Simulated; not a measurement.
HfN (F-43m): phonons and vibrational spectra. It takes space group F-43m (No. 216, cubic). The conventional cell has a = 4.867 Å, b = 4.867 Å, c = 4.867 Å, α = 90.00°, β = 90.00°, γ = 90.00°. Nearest to Hf lie 4 N at 2.11 Å. N has 4 Hf at 2.11 Å nearest. Farther neighbours and most contacts between anions are not listed. The calculation used DFT PBEsol, scalar-relativistic, plane waves, PAW, with cutoff 420 eV, 16×16×16 k-mesh, 4×4×4 q-mesh, Methfessel-Paxton occupations, smearing width 0.15 eV in one of its runs. The space group (within 0.01 Å) is F-43m, the volume per atom is 14.4 Å³ and the electronic character is no gap on this mesh. The highest optical mode at the zone centre (no LO-TO term) is 524 cm⁻¹, the lowest optical zone-centre mode is 524 cm⁻¹ and the lowest mode on the q mesh (acoustic modes at Γ apart) is 71.5 cm⁻¹. The highest frequency on the path or at a solved wavevector is 614 cm⁻¹. The zero-point energy per atom is 59.8 meV. The heat capacity at 300 K is 19.7 J/(mol atoms K), the vibrational entropy at 300 K is 24.2 J/(mol atoms K) and the Debye temperature (second moment) is 708 K. The imaginary modes on the 4×4×4 q mesh are none. It took 2 runs, 13 min in all on 4 threads of Arm Neoverse V2, shared host (the runs of this entry). The structure is a minimum as far as tested: no mode is imaginary at the 8 irreducible wavevectors of the 4×4×4 mesh, and the softest away from the acoustic zeros lies at 71 cm⁻¹. The optical modes at Γ form one degenerate level at 524 cm⁻¹. With no gap, or one that is small against the smearing, the frequencies hang on the k mesh and the smearing, most of all near Kohn anomalies. The phonon runs are without spin polarisation, although the cell has an odd electron count. Spin-orbit coupling is left out, which can matter for the heavy elements here. These are harmonic frequencies at zero temperature: anharmonic shifts, linewidths and thermal expansion are left out.

[Hosts, paths, dates, database ids (printed as entryN), source tags and the programs' standing remarks are cut or masked in the printed files.]
